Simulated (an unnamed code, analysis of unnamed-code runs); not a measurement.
# Migration in BaSnF6 (R-3): V_F hop (2.7 Å), charge +1, part 2 of 2

How high is the barrier when F changes place in BaSnF6 (R-3)? The case: V_F hop (2.7 Å), charge +1, in a cell of 64 host atoms with 1 F taken out.

unnamed code; plane-wave PAW DFT, PBEsol; nudged elastic band between two relaxed defect structures at fixed charge in a uniform background.

So far: The structure; Relaxation of the start point, charge +1; Relaxation of the end point, charge +1.

## (4) Nudged elastic band, charge +1

3 movable images are laid between the ends on a pair-potential path, which keeps atoms from colliding in the first guess. Each image feels the true force across the path and a spring force along it. The highest image is set to climb to the top of the path.

This step: plane-wave PAW DFT, PBEsol; nudged elastic band between two relaxed defect structures at fixed charge in a uniform background.

The input, qp1_c64k1.neb/input.yaml:

```yaml
crystal:
  lattice:
    - [7.42103037, 4.28453385, 4.90544117]
    - [-7.42103037, 4.28453385, 4.90544117]
    - [0.0, -8.5690678, 4.90544108]
  atoms:
    - { symbol: Ba, position: [0.0092102, 0.00802716, -0.0028863] }
    - { symbol: Sn, position: [0.25635746, 0.2533425, 0.25258494] }
    - { symbol: F, position: [0.13297194, 0.09095963, 0.28850008] }
    - { symbol: F, position: [0.28896185, 0.13191708, 0.08683281] }
    - { symbol: F, position: [0.41948349, 0.21585807, 0.37265142] }
    - { symbol: F, position: [0.22131536, 0.37312264, 0.41788314] }
    - { symbol: F, position: [0.38112932, 0.41776652, 0.22042327] }
    - { symbol: F, position: [0.09314666, 0.28782055, 0.13017491] }
    - { symbol: Ba, position: [0.00711059, 0.00518597, 0.50566851] }
    - { symbol: Sn, position: [0.24923635, 0.24804645, 0.74700254] }
    - { symbol: F, position: [0.1305149, 0.08181172, 0.7802255] }
    - { symbol: F, position: [0.28430995, 0.12956205, 0.58183163] }
    - { symbol: F, position: [0.41487599, 0.21463768, 0.86623206] }
    - { symbol: F, position: [0.21526046, 0.36745955, 0.91219816] }
    - { symbol: F, position: [0.369332, 0.41492131, 0.71539691] }
    - { symbol: F, position: [0.08470969, 0.2820589, 0.62697549] }
    - { symbol: Ba, position: [0.00373743, 0.49637984, -0.00149493] }
    - { symbol: Sn, position: [0.25296439, 0.74626387, 0.24997533] }
    - { symbol: F, position: [0.1305887, 0.58457421, 0.28752321] }
    - { symbol: F, position: [0.28065343, 0.62457898, 0.08254208] }
    - { symbol: F, position: [0.42048633, 0.70508634, 0.36421704] }
    - { symbol: F, position: [0.22302209, 0.86814863, 0.41631729] }
    - { symbol: F, position: [0.37360933, 0.91015258, 0.21377545] }
    - { symbol: F, position: [0.08435749, 0.78362294, 0.13532931] }
    - { symbol: Ba, position: [0.00056996, 0.49934273, 0.4996465] }
    - { symbol: Sn, position: [0.24822576, 0.75178073, 0.75002372] }
    - { symbol: F, position: [0.12807166, 0.58594195, 0.78285765] }
    - { symbol: F, position: [0.28468094, 0.63193168, 0.58582668] }
    - { symbol: F, position: [0.41298429, 0.71719575, 0.87127735] }
    - { symbol: F, position: [0.21347759, 0.87110479, 0.91563572] }
    - { symbol: F, position: [0.36852899, 0.91753363, 0.71703666] }
    - { symbol: F, position: [0.08351768, 0.78596985, 0.62835023] }
    - { symbol: Ba, position: [0.49715566, 0.00436936, -0.00384982] }
    - { symbol: Sn, position: [0.74895631, 0.25338839, 0.24545391] }
    - { symbol: F, position: [0.63137115, 0.0858578, 0.27976853] }
    - { symbol: F, position: [0.78622714, 0.13248598, 0.08240363] }
    - { symbol: F, position: [0.90685973, 0.22152062, 0.37701163] }
    - { symbol: F, position: [0.70517657, 0.38937352, 0.39543624] }
    - { symbol: F, position: [0.87725351, 0.41325312, 0.2126476] }
    - { symbol: F, position: [0.58549831, 0.28675911, 0.12187936] }
    - { symbol: Ba, position: [0.49869296, -0.00017734, 0.50052435] }
    - { symbol: Sn, position: [0.75239874, 0.24753185, 0.74900696] }
    - { symbol: F, position: [0.63262195, 0.08430774, 0.78779445] }
    - { symbol: F, position: [0.78459793, 0.12203688, 0.58605805] }
    - { symbol: F, position: [0.92022537, 0.21781593, 0.86888909] }
    - { symbol: F, position: [0.71867942, 0.37199043, 0.91122277] }
    - { symbol: F, position: [0.86958576, 0.41083056, 0.70756028] }
    - { symbol: F, position: [0.58716411, 0.28039287, 0.62697422] }
    - { symbol: Ba, position: [0.49105556, 0.49362546, -0.01247283] }
    - { symbol: Sn, position: [0.76225689, 0.77075068, 0.23936233] }
    - { symbol: F, position: [0.76573474, 0.61171321, 0.10237403] }
    - { symbol: F, position: [0.90889358, 0.71631842, 0.36335677] }
    - { symbol: F, position: [0.71248627, 0.86377921, 0.40802344] }
    - { symbol: F, position: [0.87903355, 0.93285566, 0.21045359] }
    - { symbol: F, position: [0.57595764, 0.76190484, 0.14378116] }
    - { symbol: Ba, position: [0.49475641, 0.49738882, 0.51254114] }
    - { symbol: Sn, position: [0.74883383, 0.74994135, 0.75579693] }
    - { symbol: F, position: [0.62525532, 0.58339682, 0.78387232] }
    - { symbol: F, position: [0.78377277, 0.63369221, 0.58790162] }
    - { symbol: F, position: [0.90808313, 0.70947399, 0.88008696] }
    - { symbol: F, position: [0.71068895, 0.8605306, 0.92708625] }
    - { symbol: F, position: [0.872098, 0.91560454, 0.72824197] }
    - { symbol: F, position: [0.58684418, 0.78873634, 0.63435496] }
total_charge: 1
basis:
  ecutwfc: 420
  xc_grid: 2
hamiltonian:
  xc: pbesol
kpoints:
  mp_grid: { grid: [1, 1, 1] }
scf:
  occupations: { method: fixed }
  max_iter: 120
output:
  forces: true
neb:
  images: 3
  f_tol: 0.04
  climbing: true
  initial_path: idpp
  max_iterations: 45
  order_check: false
  final_atoms:
    - { symbol: Ba, position: [0.00138277, -0.00035932, -0.0014501] }
    - { symbol: Sn, position: [0.25147821, 0.24699628, 0.25140339] }
[... 4 atom lines left out ...]
    - { symbol: F, position: [0.37300025, 0.4117293, 0.2170443] }
[... 30 atom lines left out ...]
    - { symbol: F, position: [0.71549692, 0.37261618, 0.4095135] }
    - { symbol: F, position: [0.86609953, 0.41965221, 0.20467226] }
    - { symbol: F, position: [0.58417925, 0.27980575, 0.12399563] }
[... 5 atom lines left out ...]
    - { symbol: F, position: [0.72207018, 0.37996488, 0.91723435] }
[... 2 atom lines left out ...]
    - { symbol: Ba, position: [0.48900066, 0.49014139, -0.00667613] }
    - { symbol: Sn, position: [0.74081305, 0.76147915, 0.26946631] }
    - { symbol: F, position: [0.64585073, 0.57501093, 0.26072181] }
    - { symbol: F, position: [0.90970646, 0.71283258, 0.36326936] }
    - { symbol: F, position: [0.71160854, 0.87804622, 0.43161379] }
    - { symbol: F, position: [0.86410866, 0.90771946, 0.21393249] }
    - { symbol: F, position: [0.60319587, 0.76456537, 0.11078882] }
[... 7 atom lines left out ...]
    - { symbol: F, position: [0.58404303, 0.78464599, 0.6313552] }
```

Run with:

```bash
dft run input.yaml --threads 32 --pin off --max-ram 84787MiB --backend cuda --events-out ev --progress --plain --runs-dir out --max-vram 78GiB
```

Numbers of over 12 decimals in the logs are rounded to 6 here.

The program printed:

```text
[...]
Warning: neb: disabling space-group detection — the band's intermediate images generally break the endpoint symmetry, so no spatial operation reduces the k-mesh or symmetrises the density, except that a semilocal band can use its path's symmetry ahead of [...]
[...]
parallel-image band execution: 3 concurrent image workers
NEB image 0
[...]
Crystal: 63 atoms, lattice volume = 935.830 Å³
Basis set: ecut = 420 eV, 18341 PW (Γ), exchange–correlation on 144×144×144 points (8 copies of the dense FFT grid, shifted against one another)
Bands: 323, of which v1, the nominal top of the filled ones, is band 260 counted from 1 (259 counted from 0)
Symmetry: 1 space group operations
k-points: 1
[...]
SCF iter   1: F=—  HF=-132189.018584 eV  |F-HF|=—  |Δ(HF+E_count)|=         —  Δρ=9.37e-3  dr2=6.06e-1  ethr=1.77e-3  ⟨swp⟩=4.0  Hψ=1169  notcnv=0  defer=58
[...]
SCF iter   2: F=—  HF=-132188.858954 eV  |F-HF|=—  |Δ(HF+E_count)|=   1.60e-1  Δρ=1.94e-3  dr2=2.60e-2  ethr=1.16e-4  ⟨swp⟩=2.0  Hψ=490  notcnv=0  defer=61
[...]
SCF iter   9: F=-132188.854431 eV  HF=-132188.854431 eV  |F-HF|=1.05e-7  |Δ(HF+E_count)|=   3.45e-7  Δρ=2.21e-6  dr2=5.90e-8  ethr=1.92e-11  ⟨swp⟩=4.0  Hψ=1348  notcnv=0
SCF 1 converged in 9 iterations: F = -132188.854431 eV  dr2 = 5.90e-8
[...]
NSCF: frozen V_eff on 1 k-points
NEB image 4
[...]
SCF 2 converged in 9 iterations: F = -132188.854428 eV  dr2 = 5.85e-8
[...]
SCF 3 converged in 9 iterations: F = -132188.659012 eV  dr2 = 4.68e-8
[...]
SCF 4 converged in 9 iterations: F = -132188.504666 eV  dr2 = 3.71e-8
[...]
SCF 5 converged in 9 iterations: F = -132188.670761 eV  dr2 = 4.50e-8
[...]
SCF 6 converged in 9 iterations: F = -132188.747244 eV  dr2 = 5.21e-8
[...]
SCF 7 converged in 9 iterations: F = -132188.674685 eV  dr2 = 5.62e-8
[...]
SCF 8 converged in 9 iterations: F = -132188.749593 eV  dr2 = 4.65e-8
[...]
SCF 9 converged in 8 iterations: F = -132188.807696 eV  dr2 = 5.60e-8
[...]
SCF 10 converged in 8 iterations: F = -132188.769142 eV  dr2 = 8.81e-8
[...]
SCF 11 converged in 8 iterations: F = -132188.811983 eV  dr2 = 5.50e-8
[...]
SCF 12 converged in 8 iterations: F = -132188.821106 eV  dr2 = 1.27e-8
[...]
SCF 13 converged in 8 iterations: F = -132188.793761 eV  dr2 = 1.82e-8
[...]
SCF 14 converged in 8 iterations: F = -132188.824573 eV  dr2 = 1.35e-8
[...]
SCF 15 converged in 6 iterations: F = -132188.823444 eV  dr2 = 9.82e-8
[...]
SCF 16 converged in 7 iterations: F = -132188.797375 eV  dr2 = 3.41e-8
[...]
SCF 17 converged in 6 iterations: F = -132188.825969 eV  dr2 = 8.41e-8
[...]
SCF 18 converged in 7 iterations: F = -132188.798561 eV  dr2 = 1.78e-8
[...]
SCF 19 converged in 7 iterations: F = -132188.825252 eV  dr2 = 2.79e-8
[...]
SCF 20 converged in 6 iterations: F = -132188.798760 eV  dr2 = 1.20e-8
[...]
SCF 21 converged in 7 iterations: F = -132188.826376 eV  dr2 = 1.94e-8
[...]
SCF converged after 6 iterations
[...]
- { symbol: F, position: [0.378850, 0.414108, 0.218876] }
    - { symbol: F, position: [0.092898, 0.283533, 0.128641] }
    - { symbol: Ba, position: [0.007530, 0.004849, 0.505128] }
    - { symbol: Sn, position: [0.247727, 0.247268, 0.746072] }
    - { symbol: F, position: [0.129262, 0.081700, 0.780130] }
    - { symbol: F, position: [0.282364, 0.128948, 0.580536] }
    - { symbol: F, position: [0.413826, 0.215285, 0.865197] }
    - { symbol: F, position: [0.214672, 0.366971, 0.912105] }
    - { symbol: F, position: [0.366535, 0.413815, 0.712694] }
    - { symbol: F, position: [0.083376, 0.282601, 0.627315] }
    - { symbol: Ba, position: [0.010640, 0.493075, -0.002639] }
    - { symbol: Sn, position: [0.255747, 0.746770, 0.250175] }
    - { symbol: F, position: [0.133804, 0.585193, 0.288682] }
    - { symbol: F, position: [0.283065, 0.624586, 0.082346] }
    - { symbol: F, position: [0.427485, 0.703270, 0.356593] }
    - { symbol: F, position: [0.228559, 0.866364, 0.418819] }
    - { symbol: F, position: [0.373603, 0.912145, 0.214642] }
    - { symbol: F, position: [0.086695, 0.781608, 0.134786] }
    - { symbol: Ba, position: [0.000644, 0.499083, 0.498004] }
    - { symbol: Sn, position: [0.249523, 0.751498, 0.748385] }
    - { symbol: F, position: [0.128683, 0.585726, 0.781202] }
    - { symbol: F, position: [0.287160, 0.632316, 0.584041] }
    - { symbol: F, position: [0.412867, 0.716366, 0.870506] }
    - { symbol: F, position: [0.211107, 0.869009, 0.913206] }
    - { symbol: F, position: [0.369307, 0.918694, 0.717606] }
    - { symbol: F, position: [0.085051, 0.784103, 0.625739] }
    - { symbol: Ba, position: [0.499197, 0.004029, -0.002937] }
    - { symbol: Sn, position: [0.751605, 0.252855, 0.244930] }
    - { symbol: F, position: [0.635228, 0.086566, 0.283951] }
    - { symbol: F, position: [0.788319, 0.130050, 0.082917] }
    - { symbol: F, position: [0.910300, 0.219378, 0.375249] }
    - { symbol: F, position: [0.710546, 0.386473, 0.397821] }
    - { symbol: F, position: [0.882691, 0.410081, 0.209790] }
    - { symbol: F, position: [0.586001, 0.281349, 0.121346] }
    - { symbol: Ba, position: [0.498378, 0.004742, 0.505177] }
    - { symbol: Sn, position: [0.753967, 0.251568, 0.751639] }
    - { symbol: F, position: [0.632127, 0.089072, 0.788575] }
    - { symbol: F, position: [0.787187, 0.125615, 0.589768] }
    - { symbol: F, position: [0.920734, 0.218386, 0.870741] }
    - { symbol: F, position: [0.722841, 0.377363, 0.914936] }
    - { symbol: F, position: [0.872716, 0.413916, 0.710715] }
    - { symbol: F, position: [0.588876, 0.284784, 0.629283] }
    - { symbol: Ba, position: [0.486302, 0.491108, -0.012486] }
    - { symbol: Sn, position: [0.749116, 0.772885, 0.254947] }
    - { symbol: F, position: [0.705282, 0.579932, 0.176635] }
    - { symbol: F, position: [0.910863, 0.729136, 0.368631] }
    - { symbol: F, position: [0.706243, 0.869838, 0.422844] }
    - { symbol: F, position: [0.872231, 0.922123, 0.207992] }
    - { symbol: F, position: [0.585028, 0.789980, 0.131404] }
    - { symbol: Ba, position: [0.494467, 0.495535, 0.509692] }
    - { symbol: Sn, position: [0.747200, 0.747327, 0.754153] }
    - { symbol: F, position: [0.623084, 0.582267, 0.784591] }
    - { symbol: F, position: [0.781652, 0.630624, 0.586325] }
    - { symbol: F, position: [0.898694, 0.702357, 0.887028] }
    - { symbol: F, position: [0.711663, 0.866771, 0.919326] }
    - { symbol: F, position: [0.876118, 0.908439, 0.725533] }
    - { symbol: F, position: [0.584396, 0.785619, 0.633537] }
```

The job ended after 8.5 s (1 × NVIDIA GB200 with 32 threads of Arm Neoverse V2, shared host; peak memory 1.6 GiB; 32 s of CPU time).

The path, image by image:

| image | path (Å) | energy (eV) | F51: x, y, z (Å) |
| --- | --- | --- | --- |
| 0 | 0.000 | 0.0000 | 1.143, 5.024, 7.259 |
| 1 | 0.614 | 0.0292 | 1.058, 4.546, 7.190 |
| 2 | 1.227 | 0.0557 | 0.930, 3.993, 7.171 |
| 3 | 1.870 | 0.0281 | 0.728, 3.451, 7.193 |
| 4 | 2.513 | 0.0000 | 0.526, 2.997, 7.268 |

Read from the output:

| Quantity | Value |
| --- | --- |
| free energy | -132188.7988 eV |
| barrier forward | 0.05567 eV |
| barrier backward | 0.05567 eV |
| end less start | 3.50e-6 eV |
| hop length | 2.120 Å |

Track of the atom that was set to move:

| image | x (Å) | y (Å) | z (Å) | nearest neighbour | distance (Å) |
| --- | --- | --- | --- | --- | --- |
| 0 | 1.143 | 5.024 | 7.259 | Sn | 1.942 |
| 1 | 1.058 | 4.546 | 7.19 | Sn | 1.936 |
| 2 | 0.93 | 3.993 | 7.171 | Sn | 1.932 |
| 3 | 0.728 | 3.451 | 7.193 | Sn | 1.934 |
| 4 | 0.526 | 2.997 | 7.268 | Sn | 1.941 |

The band met its tolerance of 0.04 eV/Å after 7 iterations, with image 2 on top (the start counts as 0). F51, which moves farthest between the ends, has 1 Sn at 1.94 Å nearest at the start and 1 Sn at 1.93 Å at the top.

## (5) Summary of results

```json
{"barrier forward": "0.06 eV", "barrier backward": "0.06 eV", "end less start": "0.00 eV", "hop length": "2.12 Å", "band iterations, as the log counts them": "7"}
```

**Reading.** The top of the band lies 0.06 eV above the start and 0.06 eV above the end. The order of the top as a saddle was not checked for all atoms, so a bent path could be lower. No image-charge correction is applied; it largely cancels along a path if the charge stays localised alike. What this leaves open: sampling at the zone centre alone can move energies of charged and open-shell states by tenths of an eV or more in cells of this size; spin–orbit coupling, which can matter with heavy atoms, is left out.

[Logs are printed without paths, hosts, clocks, repeated set-up lines and the standing remarks that a program may print on its own settings, such as how far it seeks lower states.]

[Hosts, paths, dates, database ids (printed as entryN), source tags and the programs' standing remarks are cut or masked in the printed files.]
